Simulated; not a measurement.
# The vacancy V_Zn in ZnSe (F-43m) at charge −2, part 2 of 2

Aim: the structure, spin and electronic states of V_Zn in ZnSe (F-43m) with charge −2. The model is a cell of 54 host atoms with 1 Zn taken out.

Plane-wave PAW DFT, r2SCAN and PBEsol; relaxation and single points of a defect supercell at fixed charge in a uniform background.

So far: The starting structure; Relaxation, r2SCAN.

## (3) Levels and charges at this geometry

Level of this step: plane-wave PAW DFT, r2SCAN; single point of a charged defect supercell on the structure relaxed with r2SCAN; PAW set soft_1.

Defect states can disperse in a cell of this size, so the energy is taken again at a 2×2×2 shifted mesh, on the relaxed structure. This run also reports how far each state near the gap is spread.

The sampling is now a 2×2×2 shifted mesh.

Input file qm2.point/input.yaml:

```yaml
crystal:
  checkpoint: "../qm2.relax.run"
  host: checkpoint
total_charge: -2
basis:
  ecutwfc: 500
  xc_grid: 2
hamiltonian:
  xc: r2scan
  pseudopotentials: { kind: paw, paw: { folder: soft_1 } }
kpoints:
  mp_grid: { grid: [2, 2, 2], shift: [0.5, 0.5, 0.5] }
scf:
  occupations: { method: fermi_dirac, width: 0.01 }
  max_iter: 100
output:
  forces: true
  eigenvalues: true
  charged_corrections:
    epsilon: 7.48
    static_epsilon: 10.54
    defect_position: [0.333333, 0.666667, 0.666667]
  eigenstates: { localisation: true }
  populations: true
checkpoint:
  read: "../qm2.relax.run"
  write: "../qm2.point.run"
  compress: false
  write_wavefunctions: false
  write_every: 100000
```

Command:

```bash
> dft run input.yaml --threads 6 --pin off --max-ram 37683MiB --backend cuda --events-out ev --progress --plain --runs-dir out
```

Numbers of over 12 decimals in the logs are rounded to 6 here.

The log of the run:

```text
[...]
crystal.checkpoint: the structure is that of <dir>, a `relax` run, at its step 5: its result, under r2scan at a charge of -2 e; 53 atoms read, 0 with a starting moment; crystal.structure_sha256 for this input is
[...]
GPU FFT provider: cuFFT
GPU libraries: cuBLAS 13.8.2, cuFFT 12.4.0, cuSOLVER 12.3.4
Crystal: 53 atoms, lattice volume = 1227.092 Å³
Basis set: ecut = 500 eV, 30923 PW (Γ), exchange–correlation on 180×180×180 points (8 copies of the dense FFT grid, shifted against one another)
Bands: 448, of which v1, the nominal top of the filled ones, is band 373 counted from 1 (372 counted from 0)
Symmetry: 1 space group operations
[...]
k-points: 4 of 8 (time reversal used)
[...]
Stability of the state it starts from, as read at its close in the unpolarized treatment: not read negative (Ritz values of 1 − χ₀K, real part plus size of imaginary part, from 0.99 to 1.1, by its mixing steps under no symmetry)
[...]
GPU buffer pool allocated for 729000 grid points (all kernels)
[...]
SCF iter   8: F=-234407.394702 eV  HF=-234407.394702 eV  |F-HF|=3.42e-8  |Δ(HF+E_count)|=   1.54e-7  Δρ=2.10e-6  dr2=5.78e-8  dr2_τ=2.48e-9  ethr=1.34e-11  ⟨swp⟩=4.8  Hψ=7330  notcnv=0
SCF 1 converged in 8 iterations: F = -234407.394702 eV  dr2 = 5.78e-8
[...]
SCF converged after 8 iterations
Free energy (F): -234407.394702 eV
[...]
Internal energy: -234407.394702 eV  (E = F + TS)
E sigma→0 (E₀):  -234407.394702 eV
Fermi energy:    7.344873 eV
[...]
--- Forces (eV/Å), atoms counted from 1 ---
  atom   1  Zn    -0.02270428    -0.02986028    -0.02709955
  atom   2  Se     0.02552254     0.02827462     0.02847772
  [... 2 atoms left out ...]
  atom   5  Zn    -0.01638525    -0.04224767    -0.01408621
  [... 7 atoms left out ...]
  atom  13  Zn    -0.01564449    -0.01203439    -0.04464861
  [... 3 atoms left out ...]
  atom  17  Zn    -0.02536135    -0.02238003    -0.02328936
  atom  18  Se    -0.10587093     0.04766583     0.05195443
  [... 4 atoms left out ...]
  atom  23  Zn    -0.02648614    -0.03421471    -0.02386853
  [... 6 atoms left out ...]
  atom  30  Se     0.04748262    -0.10330315     0.04829824
  atom  31  Zn    -0.02602288    -0.02418526    -0.03596153
  [... 2 atoms left out ...]
  atom  34  Se     0.04959393     0.04656967    -0.10426625
  atom  35  Se     0.03559731     0.03457671     0.03352769
  [... 16 atoms left out ...]
  atom  52  Zn    -0.03524592    -0.02301380    -0.02408834
  [... 1 atom left out ...]
  max |Σ_I F_I| component: 2.53e-4 eV/Å
--- Charged-cell corrections in eV (Makov–Payne, q = -2.000 e, ε = 7.480 of the electrons, 10.540 with the ions) ---
[...]
E_corr1          = +1.038710  (monopole, q²α_M/2εL)
  F Makov-Payne    = n/a  (the rows are of the electrons' constant alone; dft place-levels tells what screens the charge)
[...]
--- Band table (eV) ---
[...]
[... further k-points left out ...]
--- Löwdin populations: 53 sites ---
  site symbol       q [e]
     0     Zn     10.7179
     1     Se     17.1321
  [... 2 atoms left out ...]
     4     Zn     10.7213
  [... 7 atoms left out ...]
    12     Zn     10.7213
  [... 3 atoms left out ...]
    16     Zn     10.7242
    17     Se     17.0729
  [... 4 atoms left out ...]
    22     Zn     10.7256
  [... 6 atoms left out ...]
    29     Se     17.0726
    30     Zn     10.7256
  [... 2 atoms left out ...]
    33     Se     17.0726
    34     Se     17.0536
  [... 16 atoms left out ...]
    51     Zn     10.7255
  [... 1 atom left out ...]
  spilling = 0.006708 (of n_electrons = 746.000000)
```

Run time: 15 s. Hardware: 1 × NVIDIA H100 80GB HBM3 with 6 threads of AMD EPYC 7R13 (Zen 3), shared host; peak memory 2.9 GiB.

Under r2SCAN at a 2×2×2 shifted mesh the largest force component on this structure is 0.11 eV/Å, so it isn't at rest in these settings.

From eigenstates.tsv, first k-point; energies on the run's zero. The participation number counts the atoms that a state is spread over, of 53; bands count from 0.

| spin | band | energy (eV) | occupation | participation | largest share on | share |
| --- | --- | --- | --- | --- | --- | --- |
| both | 367 | 5.526 | 2.00 | 29.1 | Se4 | 0.08 |
| both | 368 | 5.747 | 2.00 | 27.8 | Se34 | 0.09 |
| both | 369 | 5.747 | 2.00 | 27.8 | Se30 | 0.11 |
| both | 370 | 5.795 | 2.00 | 5.8 | Se35 | 0.39 |
| both | 371 | 6.196 | 2.00 | 10.9 | Se34 | 0.24 |
| both | 372 | 6.197 | 2.00 | 10.9 | Se18 | 0.23 |
| both | 373 | 8.486 | 0.00 | 50.4 | Zn3 | 0.03 |
| both | 374 | 9.150 | 0.00 | 46.9 | Zn1 | 0.03 |
| both | 375 | 9.364 | 0.00 | 41.0 | Zn36 | 0.06 |
| both | 376 | 9.563 | 0.00 | 35.7 | Zn9 | 0.06 |
| both | 377 | 9.575 | 0.00 | 42.6 | Zn3 | 0.05 |

Under r2SCAN at the first k-point of a 2×2×2 shifted mesh, the highest filled state is spread over 11 of 53 atoms, and the lowest empty one, 2.29 eV above it, is spread over 50 of 53 atoms.

Löwdin populations of the atoms near the centre, and their excess over far atoms of the same element, which can also hold differences between inequivalent host sites (the log counts sites from 0):

| atom | distance from the centre (Å) | electrons | excess |
| --- | --- | --- | --- |
| Se35 | 2.26 | 17.054 | -0.075 |
| Se18 | 2.35 | 17.073 | -0.055 |
| Se30 | 2.36 | 17.073 | -0.056 |
| Se34 | 2.36 | 17.073 | -0.056 |
| Zn31 | 3.90 | 10.726 | 0.008 |
| Zn23 | 3.90 | 10.726 | 0.008 |
| Zn52 | 3.91 | 10.726 | 0.008 |
| Zn17 | 3.93 | 10.724 | 0.007 |

## (4) Single point on the relaxed structure, PBEsol

PBEsol on the same structure is run to see how far the result rests on the functional, though not on the errors that semilocal functionals share.

Input file qm2.pbesol/input.yaml:

```yaml
crystal:
  checkpoint: "../qm2.relax.run"
  host: checkpoint
total_charge: -2
basis:
  ecutwfc: 420
  xc_grid: 2
hamiltonian:
  xc: pbesol
  pseudopotentials: { kind: paw, paw: { folder: soft_1 }, xc_functional: pbe }
kpoints:
  mp_grid: { grid: [2, 2, 2], shift: [0.5, 0.5, 0.5] }
scf:
  occupations: { method: fermi_dirac, width: 0.01 }
  max_iter: 100
output:
  forces: true
  eigenvalues: true
  charged_corrections:
    epsilon: 7.48
    static_epsilon: 10.54
    defect_position: [0.333333, 0.666667, 0.666667]
checkpoint:
  write: "../qm2.pbesol.run"
  compress: false
  write_wavefunctions: false
  write_every: 100000
```

The log of the run:

```text
[...]
GPU FFT provider: cuFFT
GPU libraries: cuBLAS 13.8.2, cuFFT 12.4.0, cuSOLVER 12.3.4
Crystal: 53 atoms, lattice volume = 1227.092 Å³
Basis set: ecut = 420 eV, 23973 PW (Γ), exchange–correlation on 162×162×162 points (8 copies of the dense FFT grid, shifted against one another)
Bands: 448, of which v1, the nominal top of the filled ones, is band 373 counted from 1 (372 counted from 0)
Symmetry: 1 space group operations
[...]
k-points: 4 of 8 (time reversal used)
[...]
GPU buffer pool allocated for 531441 grid points (all kernels)
[...]
SCF iter   1: F=—  HF=-231786.924122 eV  |F-HF|=—  |Δ(HF+E_count)|=         —  Δρ=5.39e-2  dr2=2.59e1  ethr=3.10e-3  ⟨swp⟩=5.0  Hψ=6592  notcnv=0  defer=174
[...]
SCF iter   3: F=—  HF=-231778.093955 eV  |F-HF|=—  |Δ(HF+E_count)|=    1.42e0  Δρ=1.18e-2  dr2=1.13e0  ethr=4.31e-4  ⟨swp⟩=2.0  Hψ=2856  notcnv=0  defer=220
[...]
atom   1  Zn    -0.01278649    -0.02961609    -0.02690785
  atom   2  Se     0.02419157     0.02889543     0.02902284
  [... 2 atoms left out ...]
  atom   5  Zn     0.01139564    -0.06814252    -0.01468378
  [... 7 atoms left out ...]
  atom  13  Zn     0.01216034    -0.01267064    -0.07049383
  [... 3 atoms left out ...]
  atom  17  Zn    -0.02553797    -0.05036741    -0.05122515
  atom  18  Se    -0.13808801     0.09383370     0.09791628
  [... 4 atoms left out ...]
  atom  23  Zn     0.00153762    -0.03351360     0.00409054
  [... 6 atoms left out ...]
  atom  30  Se     0.09376176    -0.13561045     0.09466193
  atom  31  Zn     0.00198912     0.00378570    -0.03522216
  [... 2 atoms left out ...]
  atom  34  Se     0.09576105     0.09304979    -0.13645497
  atom  35  Se    -0.01964678    -0.02066932    -0.02157145
  [... 16 atoms left out ...]
  atom  52  Zn    -0.03451990     0.00497697     0.00394579
  [... 1 atom left out ...]
  max |Σ_I F_I| component: 8.29e-7 eV/Å
[...]
E_corr1          = +1.038710  (monopole, q²α_M/2εL)
[...]
--- Band table (eV) ---
[...]
[... further k-points left out ...]
[key lines of the parts left out:]
SCF converged after 12 iterations
Free energy (F): -231777.823489 eV
Fermi energy:    7.216081 eV
```

The job ended after 4 s (1 × NVIDIA H100 80GB HBM3 with 6 threads; peak memory 1.4 GiB; 8.4 s of CPU time).

Under PBEsol at a 2×2×2 shifted mesh the largest force component on this structure is 0.14 eV/Å, so it isn't at rest in these settings. Filled and empty levels lie 1.72 eV apart.

From the caveats of place-levels on the r2SCAN run of this state at a 2×2×2 shifted mesh, each cut to its opening words:

- charge −2: it parts from the run at its places by a charge that spreads by about 2.6 Å along one vector (1.7 Å or more is wide), by its potential at epsilon 7.48, taken [...]

## (5) Results

* charge: −2
* total moment: none, the run has no spin polarisation
* energy gained in the first finished relaxation of this state as set up: 1.02 eV, from the randomly displaced start
* largest displacement from the ideal sites (r2SCAN): 0.18 Å
* atoms nearest to the centre (r2SCAN): Se 2.26, Se 2.35, Se 2.36, Se 2.36, Zn 3.90, Zn 3.90, Zn 3.91, Zn 3.93, Zn 3.93, Zn 3.93, Zn 3.93, Zn 3.94, Zn 3.94, Zn 3.94 Å
* highest filled state at the first k-point: spread over 11 of 53 atoms
* lowest empty state at the first k-point: 2.29 eV above it, spread over 50 of 53 atoms

**Reading.** At charge −2 the cell relaxes by 1.02 eV from its start (a figure that depends in part on that start) in its first finished relaxation; after the last one (r2SCAN) atoms stand up to 0.18 Å from the ideal sites; at the first k-point the highest filled state is spread over 11 of 53 atoms and the lowest empty one lies 2.29 eV above it. place-levels (r2SCAN) holds charge −2 at 0 μB, and puts (−1/−2) at 0.54 eV above the valence top, with a gap of 1.86 eV. The energy fell by 1.017 eV from the randomly displaced start; against the sites as typed, Se35 ends farthest off, by 0.18 Å, once the mean shift is taken out. Under r2SCAN at a 2×2×2 shifted mesh the largest force component on this structure is 0.11 eV/Å, so it isn't at rest in these settings. Against a neutral run at the same places, place-levels reads the difference in charge as wide (2.59 Å where it is widest against the cell, wide from 1.70 Å); the carrier so read can be that of either run. What this leaves open: r2SCAN makes the gap too small and tends to spread out bound carriers; force components of up to 0.11 eV/Å remain in a run at the final settings.

[Logs are printed without paths, hosts, clocks, repeated set-up lines and the standing remarks that a program may print on its own settings, such as how far it seeks lower states.]

[Hosts, paths, dates, database ids (printed as entryN), source tags and the programs' standing remarks are cut or masked in the printed files.]

[A defect's name tells the site on which it was built; relaxed atoms can leave that site.]

[For some hosts the program warned that the k-mesh of the response run may be too coarse for force constants and the static dielectric constant; such warnings are not shown here.]
